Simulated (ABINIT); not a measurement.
## PbI2 (P-3m1): G0W0 in ABINIT against the bands in the screening

Aim: move the bands in the screening of a G0W0 run on PbI2 (P-3m1) over a wide range.

Program: ABINIT 10.8.3. Level of theory: PBE and many-body steps on it, plane waves. Results are calculated unless marked as measured.

## Step 1: Starting point

The structure is trigonal, space group P-3m1 (No. 164). Conventional cell: a = 4.555 Å, b = 4.555 Å, c = 6.977 Å, α = 90.00°, β = 90.00°, γ = 120.00°. Pb has 6 I at 3.21 Å nearest. I has 3 Pb at 3.21 Å nearest. Farther neighbours and most contacts between anions are not listed.

The cell and positions come from the Crystallography Open Database and are kept as given unless a step says otherwise. Spin-orbit coupling is left out unless a step names it.

## Step 2: Screening, 3×3×2 mesh, 22 bands, screening to 130.6 eV

This step: ABINIT 10.8.3; RPA screening on PBE, plane waves, norm-conserving pseudopotentials.

The RPA dielectric matrix is built and inverted for each q.

Input file run.abi:

```
acell 3*1.0 Angstrom
rprim 
  4.554999999978 0.000000000005 0.000000000000
  -2.277499999993 3.944745714217 0.000000000000
  0.000000000000 0.000000000000 6.977000000000
ntypat 2
znucl 82 53
natom 3
typat 1 2 2
xred 
  0.000000000000 0.000000000000 0.000000000000
  0.333333333333 0.666666666667 0.265000000000
  0.666666666667 0.333333333333 0.735000000000
pp_dirpath "pseudos"
pseudos "Pb.upf, I.upf"
ecut 31
ngkpt 3 3 2
nshiftk 1
shiftk 0 0 0
kptopt 1
chksymbreak 0
istwfk *1
occopt 1
irdwfk 1
optdriver 3
nband 22
ecuteps 4.8
inclvkb 2
awtr 1
symchi 1
indata_prefix "in"
outdata_prefix "out"
tmpdata_prefix "tmp"
```

Run with:

```sh
$ OMP_NUM_THREADS=1 mpirun -n 4 abinit run.abi > log
```

Output:

```text
.Version 10.8.3 of ABINIT. v10.8.2 released Aug 2026.

 Symmetries : space group P-3 m 1 (#164); Bravais hP (primitive hexag.)
[... echo of the input left out ...]
== DATASET  1 ==================================================================
-   mpi_nproc: 4, omp_nthreads: 1 (-1 if OMP is not activated)

--- !DatasetInfo
iteration_state: {dtset: 1, }
dimensions: {natom: 3, nkpt: 6, mband: 22, nsppol: 1, nspinor: 1, nspden: 1, mpw: 7018, }
cutoff_energies: {ecut:  31.0, pawecutdg:  -1.0, }
electrons: {nelect:   2.80000000E+01, charge:   0.00000000E+00, occopt:   1.00000000E+00, tsmear:   1.00000000E-02, }

 SCREENING: Calculation of the susceptibility and dielectric matrices

 Based on a program developped by R.W. Godby, V. Olevano, G. Onida, and L. Reining.
 Incorporated in ABINIT by V. Olevano, G.-M. Rignanese, and M. Torrent.
.Using double precision arithmetic ; gwpc =  8

[... cell and pseudopotentials left out ...]
--------------------------------------------------------------------------------

 ==== K-mesh for the wavefunctions ====
 Number of points in the irreducible wedge :     6
[... list of points left out ...]
 Together with 12 symmetry operations and time-reversal symmetry
 yields    18 points in the full Brillouin Zone.

 ==== Q-mesh for the screening function ====
 Number of points in the irreducible wedge :     6
[... list of points left out ...]
 Together with 12 symmetry operations and time-reversal symmetry
 yields    18 points in the full Brillouin Zone.

 setmesh: FFT mesh size selected  =    25x   25x   45
          total number of points  =        28125

 vcoul_init : cutoff-mode = AUXILIARY_FUNCTION
 q-points for optical limit:   1
     1)      0.000010    0.000020    0.000030

- screening: taking advantage of time-reversal symmetry
- Maximum band index for partially occupied states nbvw = 14
- Remaining bands to be divided among processors   nbcw = 8
- Number of bands treated by each node ~2

 Number of electrons calculated from density =   28.0000; Expected =   28.0000
 average of density, n =  0.033097
 r_s =    1.9322
 omega_plasma =   17.5488 [eV]

 calculating chi0 at frequencies [eV] :
  1    0.000000E+00    0.000000E+00
  2    0.000000E+00    1.754883E+01

--------------------------------------------------------------------------------
  q-point number  1        q = ( 0.000000, 0.000000, 0.000000) [r.l.u.]
--------------------------------------------------------------------------------
[... chi0 elements left out ...]
 For q-point:  0.000010 0.000020 0.000030
  dielectric constant =   5.9455
  dielectric constant without local fields =   7.2985

  Average fulfillment of the sum rule on Im[epsilon] for q-point    1 :     20.54  [%]
[... wings left out ...]
  q-point number  2        q = ( 0.333333, 0.000000, 0.000000) [r.l.u.]
--------------------------------------------------------------------------------
[... chi0 elements left out ...]
  Average fulfillment of the sum rule on Im[epsilon] for q-point    2 :     32.12  [%]

 [... 4 further q-points ...]
```

It took 5.2 s on 4 MPI ranks of Arm Neoverse V1, shared host; peak memory 0.54 GiB; 21 s of CPU time.

Numbers from this step:

| Property | Result |
| --- | --- |
| ε∞ with local fields, on this mesh, along the program's q direction | 5.946 |
| the same without local fields | 7.298 |
| plasma frequency | 17.55 eV |
| plane waves in the screening matrix | 439 |

Local fields lower ε∞ by 19 %. On a Γ-centred mesh this coarse the value itself is usually too large, while a short band sum pulls it down.

## Step 3: 22 bands

This step: G0W0 on PBE, plane waves, norm-conserving pseudopotentials.

run.abi, as its differences from that of step 2:

```diff
@@ -24,8 +24,17 @@
 irdwfk 1
-optdriver 3
-nband 22
+optdriver 4
+nband 108
+gwcalctyp 0
+ecutsigx 31
+symsigma 1
+nkptgw 2
+kptgw 
+  0.0000000000 0.0000000000 0.5000000000
+  0.0000000000 0.0000000000 0.0000000000
+bdgw 
+  12 17
+  12 17
 ecuteps 4.8
-inclvkb 2
-awtr 1
-symchi 1
+irdscr 1
+ppmodel 1
 indata_prefix "in"
```

Output:

```text
.Version 10.8.3 of ABINIT. v10.8.2 released Aug 2026.

 Symmetries : space group P-3 m 1 (#164); Bravais hP (primitive hexag.)
[... echo of the input left out ...]
== DATASET  1 ==================================================================
-   mpi_nproc: 4, omp_nthreads: 1 (-1 if OMP is not activated)

--- !DatasetInfo
iteration_state: {dtset: 1, }
dimensions: {natom: 3, nkpt: 6, mband: 108, nsppol: 1, nspinor: 1, nspden: 1, mpw: 7018, }
cutoff_energies: {ecut:  31.0, pawecutdg:  -1.0, }
electrons: {nelect:   2.80000000E+01, charge:   0.00000000E+00, occopt:   1.00000000E+00, tsmear:   1.00000000E-02, }

 SIGMA: Calculation of the GW corrections

 Based on a program developped by R.W. Godby, V. Olevano, G. Onida, and L. Reining.
 Incorporated in ABINIT by V. Olevano, G.-M. Rignanese, and M. Torrent.
.Using double precision arithmetic ; gwpc =  8

[... cell and pseudopotentials left out ...]
--------------------------------------------------------------------------------

 ==== K-mesh for the wavefunctions ====
 Number of points in the irreducible wedge :     6
[... list of points left out ...]
 Together with 12 symmetry operations and time-reversal symmetry
 yields    18 points in the full Brillouin Zone.

 ==== Q-mesh for screening function ====
 Number of points in the irreducible wedge :     6
[... list of points left out ...]
 Together with 12 symmetry operations and time-reversal symmetry
 yields    18 points in the full Brillouin Zone.

 vcoul_init : cutoff-mode = AUXILIARY_FUNCTION
 q-points for optical limit:   1
     1)      0.000010    0.000020    0.000030
 setmesh: FFT mesh size selected  =    40x   40x   72
          total number of points  =       115200

 Number of electrons calculated from density =   28.0000; Expected =   28.0000
 average of density, n =  0.033097
 r_s =    1.9322
 omega_plasma =   17.5488 [eV]

 === KS Band Gaps ===
  >>>> For spin  1
   Minimum direct gap =   2.2206 [eV], located at k-point      :   0.0000  0.0000  0.5000
   Fundamental gap    =   2.2206 [eV], Top of valence bands at :   0.0000  0.0000  0.5000
                                       Bottom of conduction at :   0.0000  0.0000  0.5000
 SIGMA fundamental parameters:
 PLASMON POLE MODEL  1
 number of plane-waves for SigmaX                 6957
 number of plane-waves for SigmaC and W            439
 number of plane-waves for wavefunctions          6957
 number of bands                                   108
 number of independent spin polarizations            1
 number of spinorial components                      1
 number of k-points in IBZ                           6
 number of q-points in IBZ                           6
 number of symmetry operations                      12
 number of k-points in BZ                           18
 number of q-points in BZ                           18
 number of frequencies for dSigma/dE                 9
 frequency step for dSigma/dE [eV]                0.25
 number of omega for Sigma on real axis              0
 max omega for Sigma on real axis  [eV]           0.00
 zcut for avoiding poles [eV]                     0.10

 EPSILON^-1 parameters (SCR file):
 dimension of the eps^-1 matrix on file            439
 dimension of the eps^-1 matrix used               439
 number of plane-waves for wavefunctions          6957
 number of bands                                    22
 number of q-points in IBZ                           6
 number of frequencies                               2
 number of real frequencies                          1
 number of imag frequencies                          1

 matrix elements of self-energy operator (all in [eV])

 Perturbative Calculation

--- !SelfEnergy_ee
iteration_state: {dtset: 1, }
kpoint     : [   0.000,    0.000,    0.500, ]
spin       : 1
KS_gap     :    2.221
QP_gap     :    2.909
Delta_QP_KS:    0.689
data: !SigmaeeData |
     Band     E0 <VxcDFT>   SigX SigC(E0)      Z dSigC/dE  Sig(E)    E-E0       E
       12   0.543 -11.450 -14.019   2.431   0.775  -0.290 -11.557  -0.107   0.436
       13   0.543 -11.450 -14.019   2.431   0.775  -0.290 -11.557  -0.107   0.436
       14   1.299 -11.859 -13.771   1.873   0.786  -0.272 -11.889  -0.030   1.269
       15   3.520  -8.922  -5.802  -2.305   0.808  -0.238  -8.263   0.659   4.178
       16   4.474 -10.002  -6.950  -2.221   0.800  -0.250  -9.337   0.665   5.139
       17   4.474 -10.002  -6.950  -2.221   0.800  -0.250  -9.337   0.665   5.139

--- !SelfEnergy_ee
iteration_state: {dtset: 1, }
kpoint     : [   0.000,    0.000,    0.000, ]
spin       : 1
KS_gap     :    3.170
QP_gap     :    3.985
Delta_QP_KS:    0.815
data: !SigmaeeData |
     Band     E0 <VxcDFT>   SigX SigC(E0)      Z dSigC/dE  Sig(E)    E-E0       E
[...]
15   3.762  -9.089  -5.925  -2.290   0.805  -0.243  -8.386   0.703   4.466
       16   4.664 -10.191  -7.064  -2.261   0.797  -0.255  -9.501   0.690   5.354
       17   4.664 -10.191  -7.064  -2.261   0.797  -0.255  -9.501   0.690   5.354

== END DATASET(S) ==============================================================
================================================================================

 -outvars: echo values of variables after computation  --------
           etotal      0.0000000000E+00
            nband         108
             nkpt           6
          spgroup         164
 [... the other variables as echoed above ...]

 Calculation completed.
```

It took 21 s on 4 MPI ranks; peak memory 0.99 GiB; 83 s of CPU time.

This step gave:

- G0W0 gap on the points computed: 2.909 eV
- starting gap on the mesh: 2.221 eV
- k of the valence top: 0, 0, 0.5
- k of the conduction bottom: 0, 0, 0.5
- Z at the valence top: 0.786
- Z at the conduction bottom: 0.808
- least direct G0W0 gap on the computed points: 2.909 eV

## Step 4: Screening, 3×3×2 mesh, 35 bands, screening to 130.6 eV

This step: RPA screening on PBE, plane waves, norm-conserving pseudopotentials.

run.abi, as its differences from that of step 3:

```diff
@@ -24,17 +24,8 @@
 irdwfk 1
-optdriver 4
-nband 108
-gwcalctyp 0
-ecutsigx 31
-symsigma 1
-nkptgw 2
-kptgw 
-  0.0000000000 0.0000000000 0.5000000000
-  0.0000000000 0.0000000000 0.0000000000
-bdgw 
-  12 17
-  12 17
+optdriver 3
+nband 35
 ecuteps 4.8
-irdscr 1
-ppmodel 1
+inclvkb 2
+awtr 1
+symchi 1
 indata_prefix "in"
```

Output:

```text
.Version 10.8.3 of ABINIT. v10.8.2 released Aug 2026.

 Symmetries : space group P-3 m 1 (#164); Bravais hP (primitive hexag.)
[... echo of the input left out ...]
== DATASET  1 ==================================================================
-   mpi_nproc: 4, omp_nthreads: 1 (-1 if OMP is not activated)

--- !DatasetInfo
iteration_state: {dtset: 1, }
dimensions: {natom: 3, nkpt: 6, mband: 35, nsppol: 1, nspinor: 1, nspden: 1, mpw: 7018, }
cutoff_energies: {ecut:  31.0, pawecutdg:  -1.0, }
electrons: {nelect:   2.80000000E+01, charge:   0.00000000E+00, occopt:   1.00000000E+00, tsmear:   1.00000000E-02, }

 SCREENING: Calculation of the susceptibility and dielectric matrices

 Based on a program developped by R.W. Godby, V. Olevano, G. Onida, and L. Reining.
 Incorporated in ABINIT by V. Olevano, G.-M. Rignanese, and M. Torrent.
.Using double precision arithmetic ; gwpc =  8

[... cell and pseudopotentials left out ...]
--------------------------------------------------------------------------------

 ==== K-mesh for the wavefunctions ====
 Number of points in the irreducible wedge :     6
[... list of points left out ...]
 Together with 12 symmetry operations and time-reversal symmetry
 yields    18 points in the full Brillouin Zone.

 ==== Q-mesh for the screening function ====
 Number of points in the irreducible wedge :     6
[... list of points left out ...]
 Together with 12 symmetry operations and time-reversal symmetry
 yields    18 points in the full Brillouin Zone.

 setmesh: FFT mesh size selected  =    25x   25x   45
          total number of points  =        28125

 vcoul_init : cutoff-mode = AUXILIARY_FUNCTION
 q-points for optical limit:   1
     1)      0.000010    0.000020    0.000030

- screening: taking advantage of time-reversal symmetry
- Maximum band index for partially occupied states nbvw = 14
- Remaining bands to be divided among processors   nbcw = 21
- Number of bands treated by each node ~5

 Number of electrons calculated from density =   28.0000; Expected =   28.0000
 average of density, n =  0.033097
 r_s =    1.9322
 omega_plasma =   17.5488 [eV]

 calculating chi0 at frequencies [eV] :
  1    0.000000E+00    0.000000E+00
  2    0.000000E+00    1.754883E+01

--------------------------------------------------------------------------------
  q-point number  1        q = ( 0.000000, 0.000000, 0.000000) [r.l.u.]
--------------------------------------------------------------------------------
[... chi0 elements left out ...]
 For q-point:  0.000010 0.000020 0.000030
  dielectric constant =   6.0768
  dielectric constant without local fields =   7.5804

  Average fulfillment of the sum rule on Im[epsilon] for q-point    1 :     39.38  [%]
[... wings left out ...]
  q-point number  2        q = ( 0.333333, 0.000000, 0.000000) [r.l.u.]
--------------------------------------------------------------------------------
[... chi0 elements left out ...]
  Average fulfillment of the sum rule on Im[epsilon] for q-point    2 :     52.11  [%]

 [... 4 further q-points ...]
```

Wall time 9.1 s (4 MPI ranks); peak memory 0.66 GiB; 36 s of CPU time.

This step gave:

```yaml
eps_infinity_with_local_fields_on_this_mesh_along_the_program_s_q_direction: 6.077
the_same_without_local_fields: 7.580
plasma_frequency: 17.55 eV
plane_waves_in_the_screening_matrix: 439
```

## Step 5: 35 bands

The self-energy is evaluated for the states that the input lists, and the levels follow from it, in one-shot runs by the linearised quasiparticle equation.

This step: G0W0 on PBE, plane waves, norm-conserving pseudopotentials.

run.abi, as its differences from that of step 4:

```diff
@@ -24,8 +24,17 @@
 irdwfk 1
-optdriver 3
-nband 35
+optdriver 4
+nband 108
+gwcalctyp 0
+ecutsigx 31
+symsigma 1
+nkptgw 2
+kptgw 
+  0.0000000000 0.0000000000 0.5000000000
+  0.0000000000 0.0000000000 0.0000000000
+bdgw 
+  12 17
+  12 17
 ecuteps 4.8
-inclvkb 2
-awtr 1
-symchi 1
+irdscr 1
+ppmodel 1
 indata_prefix "in"
```

Output:

```text
.Version 10.8.3 of ABINIT. v10.8.2 released Aug 2026.

 Symmetries : space group P-3 m 1 (#164); Bravais hP (primitive hexag.)
[... echo of the input left out ...]
== DATASET  1 ==================================================================
-   mpi_nproc: 4, omp_nthreads: 1 (-1 if OMP is not activated)

--- !DatasetInfo
iteration_state: {dtset: 1, }
dimensions: {natom: 3, nkpt: 6, mband: 108, nsppol: 1, nspinor: 1, nspden: 1, mpw: 7018, }
cutoff_energies: {ecut:  31.0, pawecutdg:  -1.0, }
electrons: {nelect:   2.80000000E+01, charge:   0.00000000E+00, occopt:   1.00000000E+00, tsmear:   1.00000000E-02, }

 SIGMA: Calculation of the GW corrections

 Based on a program developped by R.W. Godby, V. Olevano, G. Onida, and L. Reining.
 Incorporated in ABINIT by V. Olevano, G.-M. Rignanese, and M. Torrent.
.Using double precision arithmetic ; gwpc =  8

[... cell and pseudopotentials left out ...]
--------------------------------------------------------------------------------

 ==== K-mesh for the wavefunctions ====
 Number of points in the irreducible wedge :     6
[... list of points left out ...]
 Together with 12 symmetry operations and time-reversal symmetry
 yields    18 points in the full Brillouin Zone.

 ==== Q-mesh for screening function ====
 Number of points in the irreducible wedge :     6
[... list of points left out ...]
 Together with 12 symmetry operations and time-reversal symmetry
 yields    18 points in the full Brillouin Zone.

 vcoul_init : cutoff-mode = AUXILIARY_FUNCTION
 q-points for optical limit:   1
     1)      0.000010    0.000020    0.000030
 setmesh: FFT mesh size selected  =    40x   40x   72
          total number of points  =       115200

 Number of electrons calculated from density =   28.0000; Expected =   28.0000
[...]
number of omega for Sigma on real axis              0
 max omega for Sigma on real axis  [eV]           0.00
 zcut for avoiding poles [eV]                     0.10

 EPSILON^-1 parameters (SCR file):
 dimension of the eps^-1 matrix on file            439
 dimension of the eps^-1 matrix used               439
 number of plane-waves for wavefunctions          6957
 number of bands                                    35
 number of q-points in IBZ                           6
 number of frequencies                               2
 number of real frequencies                          1
 number of imag frequencies                          1

 matrix elements of self-energy operator (all in [eV])

 Perturbative Calculation

--- !SelfEnergy_ee
iteration_state: {dtset: 1, }
kpoint     : [   0.000,    0.000,    0.500, ]
spin       : 1
KS_gap     :    2.221
QP_gap     :    2.776
Delta_QP_KS:    0.556
data: !SigmaeeData |
     Band     E0 <VxcDFT>   SigX SigC(E0)      Z dSigC/dE  Sig(E)    E-E0       E
       12   0.543 -11.450 -14.019   2.329   0.778  -0.286 -11.637  -0.187   0.356
       13   0.543 -11.450 -14.019   2.329   0.778  -0.286 -11.637  -0.187   0.356
       14   1.299 -11.859 -13.771   1.746   0.788  -0.269 -11.989  -0.130   1.169
[...]
--- !SelfEnergy_ee
iteration_state: {dtset: 1, }
kpoint     : [   0.000,    0.000,    0.000, ]
spin       : 1
KS_gap     :    3.170
QP_gap     :    3.864
Delta_QP_KS:    0.694
data: !SigmaeeData |
     Band     E0 <VxcDFT>   SigX SigC(E0)      Z dSigC/dE  Sig(E)    E-E0       E
[...]
16   4.664 -10.191  -7.064  -2.492   0.802  -0.246  -9.682   0.509   5.173
       17   4.664 -10.191  -7.064  -2.492   0.802  -0.246  -9.682   0.509   5.173

== END DATASET(S) ==============================================================
================================================================================

 -outvars: echo values of variables after computation  --------
           etotal      0.0000000000E+00
            nband         108
             nkpt           6
          spgroup         164
 [... the other variables as echoed above ...]

 Calculation completed.
```

The job ended after 21 s (4 MPI ranks; peak memory 0.99 GiB).

Numbers from this step:

| Property | Result |
| --- | --- |
| G0W0 gap on the points computed | 2.776 eV |
| starting gap on the mesh | 2.221 eV |
| k of the valence top | 0, 0, 0.5 |
| k of the conduction bottom | 0, 0, 0.5 |
| Z at the valence top | 0.788 |
| Z at the conduction bottom | 0.812 |
| least direct G0W0 gap on the computed points | 2.776 eV |

The gap on the mesh goes from 2.22 eV to 2.78 eV, a correction of +0.56 eV.

(Part 1 of 2 ends here.)

[Paths, hosts, dates, memory and timing lines, banners, echoed tables and standing remarks are left out of the program output.]

[Logs are printed without paths, hosts, clocks, repeated set-up lines and the standing remarks that a program may print on its own settings, such as how far it seeks lower states.]

[Runs of the session that timed out or met a known fault of the program may be left out.]

[Hosts, paths, dates, database ids (printed as entryN), source tags and the programs' standing remarks are cut or masked in the printed files.]

[G0W0 gaps are taken among the corrected bands and points alone; a level outside them can change the order at an edge.]

[Where the unnamed code stands beside ABINIT at settings called matched, ABINIT's density can come from a denser mesh and the files from another edition; pairs whose starting gaps differed by over 0.03 eV were left out, so agreement reads better than it is.]
